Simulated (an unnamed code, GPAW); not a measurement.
# Accuracy in the optics of WSO (model structure)

Aim: to see which settings the spectrum of WSO (model structure) depends on. The cell was made here by substitution or stacking, whether or not such a phase is known. The cell is first relaxed with the unnamed code.

Method: DFT, LDA, plane-wave PAW (GPAW data sets), scalar-relativistic, RPA, optical limit, in GPAW 26.7.0.

## Step 1: Starting point

The cell holds 3 atoms: 1 W, 1 S and 1 O. Its edges and angles: a = 2.860 Å, b = 2.860 Å, c = 29.470 Å, α = 90.0°, β = 90.0°, γ = 60.0°. The S of the upper face replaced by O in a single layer of WS2. Vacuum lies along c. The height across the vacuum is the one that the program set for its solve, not the one typed.

## Step 2: Relaxation

The structure was built or cut out here, so it is relaxed before any spectrum is computed.

This step: DFT, LDA, plane-wave PAW, default files, scalar-relativistic, relaxation (unnamed code).

input.yaml reads:

```yaml
crystal:
  lattice:
    - [2.8600274251, 0.0, 0.0]
    - [1.4300137125, 2.4768564056, 0.0]
    - [0.0, 0.0, 19.130357]
  atoms:
    - { symbol: W, position: [0.3333333333, 0.3333333333, 0.49911008] }
    - { symbol: S, position: [0.0, 0.0, 0.4259033] }
    - { symbol: O, position: [0.0, 0.0, 0.5740967] }
  periodic: [true, true, false]
kpoints:
  mp_grid: { grid: [9, 9, 1] }
scf:
  occupations: { method: fermi_dirac, width: 0.05 }
hamiltonian:
  xc: lda
output:
  forces: true
  stress: true
  write_density: true
  write_potential: true
  elf: true
  volumetric_format: npy
relax:
  f_tol: 0.02
  max_steps: 50
  cell: {}
```

Command:

```console
> dft run input.yaml --threads 1 --pin off --max-ram 4096MiB --backend cpu --events-out ev --progress --plain --runs-dir out
```

Numbers of over 12 decimals in the logs are rounded to 6 here.

The program printed:

```text
[...]
cell:  # Å, volume = 222.7474 Å³
    - [2.954276, 2.981876283014375e-11, 0]
    - [1.477138, 2.558478, 0]
    - [0, 0, 29.469985]
  atoms:
    - { symbol: W, position: [0.333333, 0.333333, 0.329815] }
    - { symbol: S, position: [-3.317760463490784e-17, 1.130782710290298e-17, 0.274704] }
    - { symbol: O, position: [-3.618858951438903e-17, 1.1307827102902967e-17, 0.368624] }
[key lines of the parts left out:]
SCF converged after 7 iterations
Free energy (F): -11556.156397 eV
Fermi energy:    -5.047226 eV
P = ½ c Tr σ = -0.0007 N/m
```

Wall time 39 s (1 thread of Arm Neoverse V2, shared host); peak memory 0.38 GiB.

With the open boundary the program solves in a cell lengthened to 29.5 Å along the normal; volumes below are of that cell.

Step by step:

| step | energy less that of the first step (eV) | largest force component (eV/Å) | volume (Å³) |
| --- | --- | --- | --- |
| 1 | 0.0000 | 12.2431 | 208.76 |
| 2 | -1.6313 | 1.5443 | 219.47 |
| 3 | -1.6758 | 0.2648 | 223.58 |
| 4 | -1.6783 | 0.0415 | 222.21 |
| 5 | -1.6782 | 0.0095 | 222.43 |
| 6* | -1.6882 | 0.0122 | 222.43 |
| 7 | -1.6881 | 0.0045 | 222.75 |
| 8* | -1.6882 | 0.0045 | 222.75 |

Relaxation steps marked * repeat the geometry before them on a plane-wave basis chosen anew for their cell, so energy and pressure can jump there.

Forces are held to the 6 operations that the run works with; a distortion that breaks them can't arise in this run.

| cell as run | before | after | change |
| --- | --- | --- | --- |
| a (Å) | 2.860 | 2.954 | +3.3 % |
| b (Å) | 2.860 | 2.954 | +3.3 % |

The atoms that moved most (Å, along periodic axes as changes of fractional coordinates times the final cell, across vacuum about the mean position):

| atom | dx | dy | dz | length |
| --- | --- | --- | --- | --- |
| W1 | 0.000 | 0.000 | 0.171 | 0.171 |
| O3 | 0.000 | 0.000 | -0.119 | 0.119 |
| S2 | 0.000 | 0.000 | -0.052 | 0.052 |

Final coordinates:

```xyz
3
Lattice="2.9543 0.0000 0.0000 1.4771 2.5585 0.0000 0.0000 0.0000 29.4700" Properties=species:S:1:pos:R:3
W     1.4771    0.8528    9.7197
S     0.0000    0.0000    8.0955
O     0.0000    0.0000   10.8633
```

The relaxation ends with a largest force component of 0.0045 eV/Å.

## Step 3: Ground state

First the ground state: is it a metal or has it a gap?

This step: DFT, LDA, plane-wave PAW (GPAW data sets), scalar-relativistic, ground state (GPAW 26.7.0).

The cell differs from the one that the last finished run ended in (c 29.470 → 19.130 Å).

gs.py reads:

```python
from ase import Atoms
from ase.dft.bandgap import bandgap
from gpaw import GPAW, PW, FermiDirac

atoms = Atoms(['W', 'S', 'O'],
              cell=[[2.954275840789, 0.000000000000, 0.000000000000],
                    [1.477137920394, 2.558477927910, 0.000000000000],
                    [0.000000000000, 0.000000000000, 19.130357000000]],
              scaled_positions=[[0.333333333333, 0.333333333333, 0.512557018500],
                                [1.000000000000, 0.000000000000, 0.427658983000],
                                [1.000000000000, 0.000000000000, 0.572341017000]],
              pbc=[True, True, False])
atoms.calc = GPAW(mode=PW(400), xc='LDA', kpts={'size': (9, 9, 1), 'gamma': True},
                  occupations=FermiDirac(0.05), maxiter=150, txt='gs.txt')
print('energy (eV)', atoms.get_potential_energy())
print('Fermi level (eV)', atoms.calc.get_fermi_level())
print('valence electrons', atoms.calc.get_number_of_electrons())
print('gap (eV)', bandgap(atoms.calc, output=None)[0])
print('direct gap (eV)', bandgap(atoms.calc, direct=True, output=None)[0])
atoms.calc.write('gs.gpw')
```

Command:

```console
> OMP_NUM_THREADS=1 python gs.py
```

The program printed:

```text
__  _  _
 | _ |_)|_||  |
 |__||  | ||/\| - 26.7.0

Versions:
  Python: 3.12.14
  ASE:    3.29.0
  Numpy:  2.5.5
  Scipy:  1.18.1
  Libxc:  7.0.0

Input parameters:
  mode=PW(ecut=400.0),
  kpts=MonkhorstPack(size=(9, 9, 1), gamma=True),
  maxiter=150,
  occupations=Occupations(name='fermi-dirac', width=0.05, fixmagmom=False),
  xc=XC(name='LDA')

Diagonalizing LCAO Hamiltonian
Converting LCAO to pw mode

          O
[...]
|         18 |         3.398 |     0.000 |
|         19 |         4.311 |     0.000 |

Gap: 1.671 eV
Transition (v -> c):
  (s=0, k=0, n=12, [0.00, 0.00, 0.00]) -> (s=0, k=4, n=13, [0.33, -0.33, 0.00])
Direct/indirect transitions are different
Direct gap: 2.503 eV
Transition at: (s=0, k=0, n=12, [0.00, 0.00, 0.00])
vacuum-level: 4.304  # V

--- standard output ---
energy (eV) -25.646997
Fermi level (eV) -0.706190
valence electrons 26.0
gap (eV) 1.670899
direct gap (eV) 2.503030
[key lines of the parts left out:]
Converged in 14 steps
Free energy:     -25.646997
dipole moment: (-30.286342, -17.485828, -0.086912)  # |e|*Ang
```

This step gave:

```
energy                 : -25.65 eV
Fermi energy           : -0.7062 eV
gap on the k-mesh      : 1.671 eV
direct gap on the mesh : 2.503 eV
electrons              : 26
```

There is a gap, 1.67 eV on this mesh (points off the mesh can give less), so no carriers' term is needed.

## Step 4: Bands for the response

The response needs many more empty bands than the density does.

This step: DFT, LDA, plane-wave PAW (GPAW data sets), scalar-relativistic, bands at fixed density (GPAW 26.7.0).

nscf.py reads:

```python
from ase.dft.bandgap import bandgap
from gpaw import GPAW, FermiDirac

calc = GPAW('gs.gpw').fixed_density(kpts={'size': (30, 30, 1), 'gamma': True}, nbands=49, convergence={'bands': 43},
                                    occupations=FermiDirac(0.001), txt='nscf.txt')
print('gap (eV)', bandgap(calc, output=None)[0])
print('direct gap (eV)', bandgap(calc, direct=True, output=None)[0])
print('top band over the Fermi level (eV)', min(calc.get_eigenvalues(kpt=k)[42] for k in range(len(calc.get_ibz_k_points()))) - calc.get_fermi_level())
calc.write('full.gpw', mode='all')
```

Command:

```console
> OMP_NUM_THREADS=1 python nscf.py
```

The program printed:

```text
Diagonalizing LCAO Hamiltonian
Converting LCAO to pw mode
convergence criteria:
- Maximum integral of absolute [eigenst]ate change: 4e-08 eV^2 / valence electron
maximum number of iterations: 150

SCF iterations
|iter     |      energy | eigst |  dens |
|iter:   1||             | +3.26 |       |
|iter:   2||             | +1.89 |       |
|iter:   3||             | +0.88 |       |
[...]
|iter:  13||             | -6.66 |       |
|iter:  14||             | -7.20 |       |
|iter:  15||             | -7.71c|       |
SCF steps: 15
  __  _  _
 | _ |_)|_||  |
 |__||  | ||/\| - 26.7.0

Versions:
  Python: 3.12.14
  ASE:    3.29.0
  Numpy:  2.5.5
  Scipy:  1.18.1
  Libxc:  7.0.0

Input parameters:
  mode=PW(ecut=400.0),
  convergence={'bands': 43},
  gpts=array([14, 14, 90]),
  kpts=MonkhorstPack(size=(30, 30, 1), gamma=True),
  maxiter=150,
  nbands=49,
  occupations=Occupations(name='fermi-dirac', width=0.001, fixmagmom=False),
  parallel={},
  xc=XC(name='LDA')

--- standard output ---
gap (eV) 1.670899
direct gap (eV) 2.476425
top band over the Fermi level (eV) 17.816796
```

Numbers from this step:

```
direct gap on the mesh : 2.476 eV
```

## Step 5: Dielectric function, RPA

Local fields let the induced charge screen the field inside the cell, which as a rule lowers ε, most along directions where the density is uneven.

This step: DFT, LDA, plane-wave PAW (GPAW data sets), scalar-relativistic, RPA, optical limit (GPAW 26.7.0).

df.py reads:

```python
from gpaw.response.df import DielectricFunction

df = DielectricFunction('full.gpw', frequencies={'type': 'nonlinear', 'domega0': 0.03, 'omega2': 8},
                        ecut=50,
                        eta=0.1,
                        nbands=43,
                        truncation='2D',
                        txt='df.txt')
for direction in ['x', 'z']:
    df.get_polarizability(xc='RPA', direction=direction, filename=f'df_{direction}.csv')
```

Command:

```console
> OMP_NUM_THREADS=1 python df.py
```

The program printed:

```text
Using integrator: PointIntegrator
NonLinearFrequencyDescriptor(from 0.000 to 100.485 eV, 541 points)
Nonperiodic BCs:  [False False  True]
Using integrator: PointIntegrator
NonLinearFrequencyDescriptor(from 0.000 to 100.485 eV, 541 points)
Nonperiodic BCs:  [False False  True]

Calculating chi0 body with:
    Ground state adapter containing:
    Number of spins: 1
    Number of kpoints: 900
    Number of irreducible kpoints: 91
    Number of completely occupied states: 13
    Number of partially occupied states: 13

    Linear response parametrization:
    q_c: [0.0, 0.0, 0.0]
[...]
Calculating chi0 optical extensions with:
    Ground state adapter containing:
    Number of spins: 1
    Number of kpoints: 900
    Number of irreducible kpoints: 91
    Number of completely occupied states: 13
    Number of partially occupied states: 13

    Linear response parametrization:
    Number of frequency points: 541
    Planewave cutoff: 50.0
    Number of bands: 43
    Number of planewaves: 125
    Broadening (eta): 0.1
Integrating chi0 head and wings.

Symmetries of q_c:
    Direct symmetries (Uq -> q): 6
    Indirect symmetries (TUq -> q): 6
In total 12 allowed symmetries.

91 groups of equivalent kpoints. 89.888889% reduction.

Integral kind: spectral function wings
```

Numbers from this step:

```
static polarisability along x : 4.430 Å
strongest absorbance peak     : 5.150 eV
peak absorbance               : 22.15 %
```

The absorbance of the free sheet, E ∥ x has structure finer than the step of the table below, so its rows give means over 0.5 eV, whole bins alone (the curve runs from 0 to 15.0 eV). Peaks (eV: height): 3.47: 12.7, 4.47: 17.1, 5.17: 22.1, 9.02: 14.6.

Values under the direct gap are tails of Lorentzian lines. Table of absorbance of the free sheet, E ∥ x by photon energy; means over each step:

| photon energy (eV) | absorbance of the free sheet, E ∥ x (%) |
| --- | --- |
| 0.5 | 0.00899 |
| 1.0 | 0.0392 |
| 1.5 | 0.117 |
| 2.0 | 0.396 |
| 2.5 | 3.63 |
| 3.0 | 8.77 |
| 3.5 | 11.4 |
| 4.0 | 8.40 |
| 4.5 | 14.9 |
| 5.0 | 18.3 |
| 5.5 | 15.7 |
| 6.0 | 14.1 |
| 6.5 | 12.5 |
| 7.0 | 9.73 |
| 7.5 | 10.4 |
| 8.0 | 12.2 |
| 8.5 | 11.8 |
| 9.0 | 13.8 |
| 9.5 | 11.5 |
| 10.0 | 9.40 |
| 10.5 | 9.71 |
| 11.0 | 8.73 |
| 11.5 | 8.05 |
| 12.0 | 8.62 |
| 12.5 | 8.12 |
| 13.0 | 6.44 |
| 13.5 | 5.02 |
| 14.0 | 5.85 |
| 14.5 | 5.72 |

## Step 6: Tetrahedron sum

Another way to do the sum over the zone.

Edit df.py of step 5 so:

```diff
@@ -7,4 +7,5 @@
                         truncation='2D',
+                        integrationmode='tetrahedron integration',
                         txt='df.txt')
-for direction in ['x', 'z']:
+for direction in ['x']:
     df.get_polarizability(xc='RPA', direction=direction, filename=f'df_{direction}.csv')
```

Command:

```console
> OMP_NUM_THREADS=1 python df.py
```

The program printed:

```text
Using integrator: TetrahedronIntegrator
NonLinearFrequencyDescriptor(from 0.000 to 100.485 eV, 541 points)
Nonperiodic BCs:  [False False  True]
Using integrator: TetrahedronIntegrator
NonLinearFrequencyDescriptor(from 0.000 to 100.485 eV, 541 points)
Nonperiodic BCs:  [False False  True]

Calculating chi0 body with:
    Ground state adapter containing:
    Number of spins: 1
    Number of kpoints: 900
    Number of irreducible kpoints: 91
    Number of completely occupied states: 13
    Number of partially occupied states: 13

    Linear response parametrization:
[...]
91 groups of equivalent kpoints. 89.888889% reduction.

Calculating chi0 optical extensions with:
    Ground state adapter containing:
    Number of spins: 1
    Number of kpoints: 900
    Number of irreducible kpoints: 91
    Number of completely occupied states: 13
    Number of partially occupied states: 13

    Linear response parametrization:
    Number of frequency points: 541
    Planewave cutoff: 50.0
    Number of bands: 43
    Number of planewaves: 125
    Broadening (eta): 0.1
Integrating chi0 head and wings.

Symmetries of q_c:
    Direct symmetries (Uq -> q): 6
    Indirect symmetries (TUq -> q): 6
In total 12 allowed symmetries.

91 groups of equivalent kpoints. 89.888889% reduction.
```

This step gave:

```
static polarisability along x : 4.400 Å
strongest absorbance peak     : 5.153 eV
peak absorbance               : 21.16 %
```

The tetrahedron sum gives smoother curves; where it departs from the point sum, at least one of the two isn't converged on this mesh.

The absorbance of the free sheet has structure finer than the step of the table below, so its rows give means over 0.5 eV, whole bins alone (the curve runs from 0 to 15.0 eV). Peaks (eV: height): base run 3.47: 12.7, 4.47: 17.1, 5.17: 22.1, 9.02: 14.6; tetrahedron sum 3.47: 13.7, 4.42: 16.0, 5.17: 21.1, 9.02: 14.3.

The runs together. The absorbance of the free sheet by photon energy; means over each step:

| photon energy (eV) | base run (%) | tetrahedron sum (%) |
| --- | --- | --- |
| 0.5 | 0.00899 | 0.00890 |
| 1.0 | 0.0392 | 0.0387 |
| 1.5 | 0.117 | 0.114 |
| 2.0 | 0.396 | 0.370 |
| 2.5 | 3.63 | 3.26 |
| 3.0 | 8.77 | 9.10 |
| 3.5 | 11.4 | 12.5 |
| 4.0 | 8.40 | 8.36 |
| 4.5 | 14.9 | 13.7 |
| 5.0 | 18.3 | 17.6 |
| 5.5 | 15.7 | 15.3 |
| 6.0 | 14.1 | 14.1 |
| 6.5 | 12.5 | 12.9 |
| 7.0 | 9.73 | 9.97 |
| 7.5 | 10.4 | 10.6 |
| 8.0 | 12.2 | 12.3 |
| 8.5 | 11.8 | 11.8 |
| 9.0 | 13.8 | 13.2 |
| 9.5 | 11.5 | 11.4 |
| 10.0 | 9.40 | 9.15 |
| 10.5 | 9.71 | 9.35 |
| 11.0 | 8.73 | 8.81 |
| 11.5 | 8.05 | 8.07 |
| 12.0 | 8.62 | 8.40 |
| 12.5 | 8.12 | 8.04 |
| 13.0 | 6.44 | 6.60 |
| 13.5 | 5.02 | 4.96 |
| 14.0 | 5.85 | 5.65 |
| 14.5 | 5.72 | 5.84 |

The static polarisability goes from 4.43 to 4.40 Å and the strongest peak stays at 5.15 eV.

## Step 7: Local-field cutoff, 15 eV

Local fields come from the short-wavelength part of the response; the cutoff sets how many plane waves describe it.

df.py reads:

```python
from gpaw.response.df import DielectricFunction

df = DielectricFunction('full.gpw', frequencies={'type': 'nonlinear', 'domega0': 0.03, 'omega2': 8},
                        ecut=15,
                        eta=0.1,
                        nbands=43,
                        truncation='2D',
                        txt='df.txt')
for direction in ['z']:
    df.get_polarizability(xc='RPA', direction=direction, filename=f'df_{direction}.csv')
```

Command:

```console
> OMP_NUM_THREADS=1 python df.py
```

The program printed:

```text
Using integrator: PointIntegrator
NonLinearFrequencyDescriptor(from 0.000 to 100.485 eV, 541 points)
Nonperiodic BCs:  [False False  True]
Using integrator: PointIntegrator
NonLinearFrequencyDescriptor(from 0.000 to 100.485 eV, 541 points)
Nonperiodic BCs:  [False False  True]

Calculating chi0 body with:
    Ground state adapter containing:
    Number of spins: 1
    Number of kpoints: 900
    Number of irreducible kpoints: 91
    Number of completely occupied states: 13
    Number of partially occupied states: 13

    Linear response parametrization:
    q_c: [0.0, 0.0, 0.0]
[...]
Calculating chi0 optical extensions with:
    Ground state adapter containing:
    Number of spins: 1
    Number of kpoints: 900
    Number of irreducible kpoints: 91
    Number of completely occupied states: 13
    Number of partially occupied states: 13

    Linear response parametrization:
    Number of frequency points: 541
    Planewave cutoff: 15.0
    Number of bands: 43
    Number of planewaves: 13
    Broadening (eta): 0.1
Integrating chi0 head and wings.

Symmetries of q_c:
    Direct symmetries (Uq -> q): 6
    Indirect symmetries (TUq -> q): 6
In total 12 allowed symmetries.

91 groups of equivalent kpoints. 89.888889% reduction.

Integral kind: spectral function wings
```

The local-field cutoff is low, so local fields may not be converged.

The Im polarisability per area has structure finer than the step of the table below, so its rows give means over 0.5 eV, whole bins alone (the curve runs from 0 to 15.0 eV). Peaks (eV: height): base run 5.17: 0.0368, 10.45: 0.0834, 13.60: 0.143; local-field cutoff, 15 eV 5.17: 0.0433, 10.45: 0.0825, 13.51: 0.132.

The runs together. The Im polarisability per area by photon energy; means over each step:

| photon energy (eV) | base run (Å) | local-field cutoff, 15 eV (Å) |
| --- | --- | --- |
| 0.5 | 9.9e-5 | 1.0e-4 |
| 1.0 | 2.0e-4 | 2.1e-4 |
| 1.5 | 3.3e-4 | 3.4e-4 |
| 2.0 | 5.1e-4 | 5.3e-4 |
| 2.5 | 0.00135 | 0.00136 |
| 3.0 | 0.00212 | 0.00220 |
| 3.5 | 0.00395 | 0.00443 |
| 4.0 | 0.00700 | 0.00708 |
| 4.5 | 0.00860 | 0.00959 |
| 5.0 | 0.0235 | 0.0271 |
| 5.5 | 0.0226 | 0.0238 |
| 6.0 | 0.0211 | 0.0210 |
| 6.5 | 0.0211 | 0.0212 |
| 7.0 | 0.0212 | 0.0209 |
| 7.5 | 0.0292 | 0.0273 |
| 8.0 | 0.0402 | 0.0376 |
| 8.5 | 0.0484 | 0.0480 |
| 9.0 | 0.0538 | 0.0540 |
| 9.5 | 0.0562 | 0.0567 |
| 10.0 | 0.0689 | 0.0684 |
| 10.5 | 0.0800 | 0.0813 |
| 11.0 | 0.0751 | 0.0772 |
| 11.5 | 0.0558 | 0.0628 |
| 12.0 | 0.0604 | 0.0773 |
| 12.5 | 0.0887 | 0.0937 |
| 13.0 | 0.109 | 0.102 |
| 13.5 | 0.135 | 0.128 |
| 14.0 | 0.129 | 0.120 |
| 14.5 | 0.123 | 0.121 |

(Part 1 of 2 ends here.)

[Machine, clock and banner lines and Python warnings are left out of the logs.]

[Logs are printed without paths, hosts, clocks, repeated set-up lines and the standing remarks that a program may print on its own settings, such as how far it seeks lower states.]

[Hosts, paths, dates, database ids (printed as entryN), source tags and the programs' standing remarks are cut or masked in the printed files.]
